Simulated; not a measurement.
## Sr_Al (0) in a 80-atom cell of AlBO3 (R-3c)

One charge state (0) of a substitutional impurity in AlBO3 (R-3c), run in a cell of 80 host atoms with 1 Al taken out and 1 Sr put in.

Main program and level: unnamed code; plane-wave PAW DFT, PBEsol, HSE06 and PBE0 form with 0.308 exact exchange; relaxation and single points of a defect supercell.

Most raw output is cut from this account.

In doubt: the hybrid run may have settled on a false gap or state (step 4), so the values of those runs are not to be relied on.

## Step 1: The structure

The cell holds 80 atoms: 15 Al, 16 B, 48 O and 1 Sr. Its edges and angles: a = 10.516 Å, b = 10.516 Å, c = 10.516 Å, α = 50.4°, β = 50.4°, γ = 50.4°. It derives from AlBO3 (space group R-3c). Nearest the centre at fractional (0.500, 0.500, 0.500): Sr71 at 0.00 Å, O30 at 1.93 Å, O45 at 1.93 Å, O16 at 1.93 Å, O57 at 1.93 Å, O38 at 1.93 Å, O69 at 1.93 Å, B53 at 2.83 Å.

Structure file:

The host's dielectric constants go in as inputs: (3.35, 3.35, 3.06) for the electrons alone, (8.63, 8.63, 8.51) with the ions, computed on the host (DFPT, PBEsol).

The cell's shortest repeat is 9.0 Å.

The run is spin-polarised, with the moment locked to 1 μB.

## Step 2: Relaxation, PBEsol

Each atom starts 0.05 Å or so off its site in a random direction: a symmetric start keeps its symmetry, and would miss off-centre moves and Jahn–Teller distortions. Forces are taken at one point at (¼, ¼, ¼). The electron count is odd, so at least one spin is unpaired; this run locks the moment at 1 μB.

q0_M1.relax/input.yaml

```yaml
crystal:
  lattice:
    - [2.23765212, 1.29190906, 4.57913253]
    - [-2.23765212, 1.29190906, 4.57913253]
    - [0.0, -2.58381811, 4.57913253]
  atoms:
    - { symbol: Al, position: [0.0, 0.0, 0.0] }
    - { symbol: Al, position: [0.5, 0.5, 0.5] }
    - { symbol: B, position: [0.25, 0.25, 0.25] }
    - { symbol: B, position: [0.75, 0.75, 0.75] }
    - { symbol: O, position: [0.25, 0.941263, 0.558737] }
    - { symbol: O, position: [0.941263, 0.558737, 0.25] }
    - { symbol: O, position: [0.441263, 0.75, 0.058737] }
    - { symbol: O, position: [0.75, 0.058737, 0.441263] }
    - { symbol: O, position: [0.058737, 0.441263, 0.75] }
    - { symbol: O, position: [0.558737, 0.25, 0.941263] }
  supercell: [2, 2, 2]
  defects: [{ substitution: { at: 70, symbol: Sr } }]
basis:
  ecutwfc: 420
  xc_grid: 2
hamiltonian:
  xc: pbesol
kpoints:
  mp_grid: { grid: [1, 1, 1], shift: [0.25, 0.25, 0.25] }
magnetization:
  spin_polarized: true
  initial_magnetization: 1
  spin_locking: { lock_magnetization: hard }
scf:
  occupations: { method: fixed }
  max_iter: 100
output:
  forces: true
  charged_corrections:
    epsilon: [3.35, 3.35, 3.06]
    static_epsilon: [8.63, 8.63, 8.51]
    defect_position: [0.5, 0.5, 0.5]
relax:
  f_tol: 0.02
  max_steps: 60
  random_displacement: { amplitude: 0.05, seed: 6259 }
checkpoint:
  write: "../q0_M1.relax.run"
  compress: false
  write_wavefunctions: true
  write_every: 100000
```

The run is started by

```console
$ dft run input.yaml --threads 32 --pin off --max-ram 84787MiB --backend cuda --events-out ev --progress --plain --runs-dir out --max-vram 78GiB
```

The job ended after 7.4 s (1 × NVIDIA GB200 with 32 threads of Arm Neoverse V2, shared host; peak memory 1.4 GiB).

The run stopped without converging, so none of its numbers is a property of the system.

The program's message: “Error: did not converge after 100 iterations: dr2 = 1.00e-2 (threshold 7.75e-6), under the density mixer `msr1`, which `scf.mixing.algorithm: auto` chose by the deck's other keys (type `scf.mixing.alg …”

## Step 3: Geometry

The mend: a small smearing, so that levels that cross can share an electron.

q0_M1.relax_smeared/input.yaml, as its differences from q0_M1.relax/input.yaml of step 2:

```diff
@@ -30,3 +30,3 @@
 scf:
-  occupations: { method: fixed }
+  occupations: { method: fermi_dirac, width: 0.01 }
   max_iter: 100
@@ -43,3 +43,3 @@
 checkpoint:
-  write: "../q0_M1.relax.run"
+  write: "../q0_M1.relax_smeared.run"
   compress: false
```

Wall time 8 s (1 × NVIDIA GB200 with 32 threads); peak memory 1.6 GiB; 32 s of CPU time.

Step by step:

```
step  energy less that of the first step (eV)  largest force component (eV/Å)
   1                                   0.0000                          7.5588
   2                                  -7.5234                          3.2530
   3                                  -9.9660                          0.3723
   4                                  -9.9406                          0.6161
   5                                 -10.0711                          0.1039
   6                                 -10.0818                          0.0196
   7                                 -10.0818                          0.0196
```

Relaxation step 4 was tried and not accepted.

The atoms that moved most (Å, from the sites as typed, ahead of the random displacement, the mean shift of all atoms taken out):

| atom | dx | dy | dz | length |
| --- | --- | --- | --- | --- |
| O30 | -0.180 | -0.036 | -0.325 | 0.373 |
| O69 | -0.120 | 0.139 | 0.323 | 0.372 |
| O45 | 0.060 | 0.173 | -0.324 | 0.372 |
| O38 | -0.059 | -0.174 | 0.323 | 0.372 |
| O16 | 0.120 | -0.139 | -0.323 | 0.371 |
| O57 | 0.180 | 0.034 | 0.322 | 0.371 |
| B33 | -0.072 | -0.023 | -0.108 | 0.132 |
| B14 | -0.015 | -0.074 | 0.108 | 0.132 |

The largest force component ends at 0.0196 eV/Å, within the tolerance of 0.02 eV/Å. The energy fell by 10.08 eV, counted from the randomly displaced start.

Neighbours of Sr71 at the end:

| atom | distance (Å) |
| --- | --- |
| O69 | 2.270 |
| O30 | 2.270 |
| O45 | 2.270 |
| O38 | 2.271 |
| O57 | 2.271 |
| O16 | 2.271 |
| B24 | 2.936 |
| B63 | 2.937 |
| B33 | 2.937 |
| B44 | 2.938 |
| B14 | 2.939 |
| B53 | 2.939 |

## Step 4: Relaxation, HSE06

A change of functional changes the forces, most of all where a carrier localises, so the structure is relaxed again under HSE06.

The sampling is now the zone centre alone.

q0_M1.hrelax/input.yaml

```yaml
crystal:
  checkpoint: "../q0_M1.relax_smeared.run"
  host: checkpoint
basis:
  ecutwfc: 420
  xc_grid: 2
hamiltonian:
  xc: hse06
kpoints:
  mp_grid: { grid: [1, 1, 1] }
magnetization:
  spin_polarized: true
  initial_magnetization: 1
  spin_locking: { lock_magnetization: hard }
scf:
  occupations: { method: fermi_dirac, width: 0.01 }
  max_iter: 100
output:
  forces: true
  charged_corrections:
    epsilon: [3.35, 3.35, 3.06]
    static_epsilon: [8.63, 8.63, 8.51]
    defect_position: [0.5, 0.5, 0.5]
relax:
  f_tol: 0.03
  max_steps: 40
  escape_saddle: false
checkpoint:
  read: "../q0_M1.relax_smeared.run"
  write: "../q0_M1.hrelax.run"
  compress: false
  write_wavefunctions: true
  write_every: 100000
```

Wall time 70 s (1 × NVIDIA GB200 with 32 threads); peak memory 1.8 GiB; 4.1 min of CPU time.

Step by step:

```
step  energy less that of the first step (eV)  largest force component (eV/Å)
   1                                   0.0000                          0.3957
   2                                  -0.0594                          0.3276
   3                                  -0.0869                          0.1798
   4                                  -0.0946                          0.1577
   5                                  -0.1041                          0.3974
   6                                  -0.1538                          0.8565
   7                                  -0.2977                          0.7189
   8                                  -0.2184                          1.2912
   9                                  -0.4023                          0.2980
  10                                  -0.4119                          0.4113
  11                                  -0.4280                          0.0989
  12                                  -0.4315                          0.0640
  13                                  -0.4337                          0.0323
  14                                  -0.4343                          0.0191
```

Relaxation step 8 was tried and not accepted.

The atoms that moved most (Å):

| atom | dx | dy | dz | length |
| --- | --- | --- | --- | --- |
| O69 | -0.074 | -0.123 | 0.228 | 0.270 |
| O36 | 0.052 | 0.074 | -0.111 | 0.143 |
| B24 | -0.087 | -0.051 | 0.072 | 0.124 |
| Al32 | -0.029 | -0.086 | -0.083 | 0.123 |
| B73 | 0.098 | 0.017 | -0.023 | 0.102 |
| Al51 | -0.026 | 0.068 | 0.052 | 0.090 |
| O79 | -0.007 | 0.037 | -0.058 | 0.069 |
| Sr71 | -0.011 | 0.066 | -0.004 | 0.067 |

The largest force component ends at 0.0191 eV/Å, within the tolerance of 0.03 eV/Å. The energy fell by 0.43 eV.

Neighbours of Sr71 at the end:

| atom | distance (Å) |
| --- | --- |
| O45 | 2.251 |
| O30 | 2.263 |
| O57 | 2.275 |
| O16 | 2.284 |
| O38 | 2.290 |
| O69 | 2.348 |
| B63 | 2.886 |
| B44 | 2.907 |
| B53 | 2.960 |
| B33 | 2.963 |

## Step 5: Single point on the relaxed structure

This run also reports how far each state near the gap is spread, and the spin density at the nuclei.

q0_M1.hyb/input.yaml

```yaml
crystal:
  checkpoint: "../q0_M1.hrelax.run"
  host: checkpoint
basis:
  ecutwfc: 420
  xc_grid: 2
hamiltonian:
  xc: hse06
kpoints:
  mp_grid: { grid: [1, 1, 1] }
magnetization:
  spin_polarized: true
  initial_magnetization: 1
  spin_locking: { lock_magnetization: hard }
scf:
  occupations: { method: fermi_dirac, width: 0.01 }
  max_iter: 100
output:
  forces: true
  charged_corrections:
    epsilon: [3.35, 3.35, 3.06]
    static_epsilon: [8.63, 8.63, 8.51]
    defect_position: [0.5, 0.5, 0.5]
  eigenvalues: true
  eigenstates: { localisation: true }
  efg: {}
checkpoint:
  read: "../q0_M1.hrelax.run"
  write: "../q0_M1.hyb.run"
  compress: false
  write_wavefunctions: false
  write_every: 100000
```

Wall time 9.7 s (1 × NVIDIA GB200 with 32 threads); peak memory 2.1 GiB.

From eigenstates.tsv, first k-point; energies on the run's zero. The participation number counts the atoms that a state is spread over, of 80; bands count from 0.

```csv
spin,band,energy (eV),occupation,participation,largest share on,share
down,189,6.045,1.00,24.0,O38,0.09
down,190,6.077,1.00,16.1,O57,0.16
down,191,6.138,1.00,19.8,O57,0.10
down,192,6.144,1.00,17.0,O80,0.11
down,193,6.247,1.00,15.1,O16,0.18
down,194,6.287,1.00,22.6,O45,0.14
down,195,8.107,0.00,3.1,O36,0.44
down,196,14.505,0.00,29.2,B13,0.08
down,197,14.700,0.00,62.6,B73,0.05
down,198,14.832,0.00,23.6,B24,0.14
down,199,14.859,0.00,34.7,B24,0.09
up,190,6.037,1.00,22.5,O16,0.11
up,191,6.072,1.00,15.8,O57,0.16
up,192,6.133,1.00,19.8,O57,0.10
up,193,6.141,1.00,16.8,O80,0.11
up,194,6.251,1.00,15.9,O16,0.17
up,195,6.283,1.00,22.0,O45,0.14
up,196,14.491,0.00,29.0,B73,0.08
up,197,14.668,0.00,54.9,B73,0.06
up,198,14.794,0.00,14.5,B24,0.23
up,199,14.840,0.00,33.8,B3,0.09
up,200,14.961,0.00,27.3,B44,0.10
```

Under HSE06 at the zone centre alone, the highest filled state is spin down, spread over 23 of 80 atoms, and the lowest empty one, 1.82 eV above it, is spin down, spread over 3 of 80 atoms.

The largest moments in the atoms' spheres: O36 0.37, O69 0.29, O79 0.02, O8 0.01, O26 0.01, O55 0.01 μB.

Isotropic hyperfine couplings from the contact spin densities (Fermi contact term with core polarisation, no dipolar part), the largest:

```
atom  isotope  distance from the centre (Å)  contact spin density (e/Å³)  A (MHz)
 O69      17O                          2.39                        0.979    -87.9
 O36      17O                          3.64                        0.798    -71.7
 B73      11B                          3.45                      -0.0624    -13.3
 B24      11B                          3.02                      -0.0580    -12.3
Al62     27Al                          3.58                      -0.0704    -12.2
Al51     27Al                          5.18                      -0.0437     -7.5
Al32     27Al                          3.52                      -0.0310     -5.4
 O79      17O                          5.28                       0.0378     -3.4
 O70      17O                          3.78                      -0.0363      3.3
 O65      17O                          4.76                      -0.0309      2.8
```

## Step 6: Single point

The energy is taken again at one point at (¼, ¼, ¼), on the same structure.

The sampling is now one point at (¼, ¼, ¼).

q0_M1.hybq/input.yaml, as its differences from q0_M1.hyb/input.yaml of step 5:

```diff
@@ -9,3 +9,3 @@
 kpoints:
-  mp_grid: { grid: [1, 1, 1] }
+  mp_grid: { grid: [1, 1, 1], shift: [0.25, 0.25, 0.25] }
 magnetization:
@@ -24,7 +24,5 @@
   eigenvalues: true
-  eigenstates: { localisation: true }
-  efg: {}
 checkpoint:
   read: "../q0_M1.hrelax.run"
-  write: "../q0_M1.hyb.run"
+  write: "../q0_M1.hybq.run"
   compress: false
```

It took 10 s on 1 × NVIDIA GB200 with 32 threads; peak memory 2 GiB.

Under HSE06 at one point at (¼, ¼, ¼) the largest force component on this structure is 0.04 eV/Å. Filled and empty levels lie 1.83 eV apart.

The largest moments in the atoms' spheres: O36 0.37, O69 0.29, O79 0.02, O8 0.01, O26 0.01, O55 0.01 μB.

## Step 7: Single point, PBE0 form with 0.308 exact exchange

PBE0 form with 0.308 exact exchange on the same structure is run to see how far the result rests on the functional; the sampling changes too, to the zone centre alone, so differences hold both changes.

The sampling is now the zone centre alone.

q0_M1.hyb2/input.yaml, as its differences from q0_M1.hybq/input.yaml of step 6:

```diff
@@ -7,5 +7,5 @@
 hamiltonian:
-  xc: hse06
+  xc: { preset: pbe0, exx: 0.308 }
 kpoints:
-  mp_grid: { grid: [1, 1, 1], shift: [0.25, 0.25, 0.25] }
+  mp_grid: { grid: [1, 1, 1] }
 magnetization:
@@ -26,3 +26,3 @@
   read: "../q0_M1.hrelax.run"
-  write: "../q0_M1.hybq.run"
+  write: "../q0_M1.hyb2.run"
   compress: false
```

It took 5.9 s on 1 × NVIDIA GB200 with 32 threads; peak memory 1.7 GiB.

Under PBE0 form with 0.308 exact exchange at the zone centre alone the largest force component on this structure is 0.09 eV/Å. Filled and empty levels lie 3.23 eV apart, against 1.82 eV under HSE06 at the same k-points.

The largest moments in the atoms' spheres: O36 0.38, O69 0.29, O79 0.02, O8 0.01, O26 0.01, O55 0.01 μB.

From the caveats of place-levels on the PBE0 form with 0.308 exact exchange run of this state at the zone centre alone, each cut to its opening words:

- charge 0 (1 μB): its only k-point is the zone centre, where a defect's energies can be off by tenths of an eV or more
- charge 0 (1 μB): its alignment with the host at atomic sites is doubtful: the mean over the far sites moves by +0.1560 eV from their farther parts to their nearer, more than [...]
- charge 0 (1 μB): its sublattices stand up to 0.0257 Å off the host's, which by the two runs' forces adds about -0.01 eV to its energy against the host's, and moves the band [...]
- charge 0 (1 μB): its displacements don't fall off away from the defect: farther atoms stand 0.037 Å off the host's places
- charge 0 (1 μB): flagged: stability check not made

## Step 8: What came out

| Quantity | Value |
| --- | --- |
| charge | 0 |
| total moment | 1.00 μB, locked in the input |
| energy gained in the first finished relaxation of this state as set up | 10.08 eV, from the randomly displaced start |
| largest displacement from the ideal sites (HSE06) | 0.59 Å, counted against the far atoms |
| neighbours of Sr71 (HSE06) | O 2.25, O 2.26, O 2.28, O 2.28, O 2.29, O 2.35 Å |
| move of Sr71 off its site | 0.06 Å |
| highest filled state at the first k-point | spin down, spread over 23 of 80 atoms |
| lowest empty state at the first k-point | 1.82 eV above it, spin down, spread over 3 of 80 atoms |
| largest moment in an atom's sphere | 0.37 μB on O36, 3.6 Å from the centre |
| largest contact hyperfine coupling | -88 MHz (17O, O69) |
| largest moment in an atom's sphere | 0.37 μB on O36, 3.6 Å from the centre |
| largest moment in an atom's sphere | 0.38 μB on O36, 3.6 Å from the centre |

At charge 0 the cell relaxes by 10.08 eV from its start (a figure that depends in part on that start) in its first finished relaxation; after the last one (HSE06) atoms stand up to 0.59 Å from the ideal sites; at the first k-point the highest filled state is spread over 23 of 80 atoms and the lowest empty one lies 1.82 eV above it. place-levels (PBE0 form with 0.308 exact exchange) holds charge 0 at 1 μB, and puts (0/−1) at 1.70 eV above the valence top, with a gap of 9.38 eV. The energy fell by 10.082 eV from the randomly displaced start; against the sites as typed, O30 ends farthest off, by 0.37 Å, once the mean shift is taken out. Under HSE06, from the first step to the last the energy fell by 0.434 eV, and the largest move was 0.27 Å (O69). Fixed occupations did not converge here, and a width of 0.01 eV did. Limits: sampling at the zone centre alone can move energies of charged and open-shell states by tenths of an eV or more in cells of this size; the images are only 9.0 Å apart; the structures are those of HSE06.

[Logs are printed without paths, hosts, clocks, repeated set-up lines and the standing remarks that a program may print on its own settings, such as how far it seeks lower states.]

[Hosts, paths, dates, database ids (printed as entryN), source tags and the programs' standing remarks are cut or masked in the printed files.]

[A defect's name tells the site on which it was built; relaxed atoms can leave that site.]

[For some hosts the program warned that the k-mesh of the response run may be too coarse for force constants and the static dielectric constant; such warnings are not shown here.]
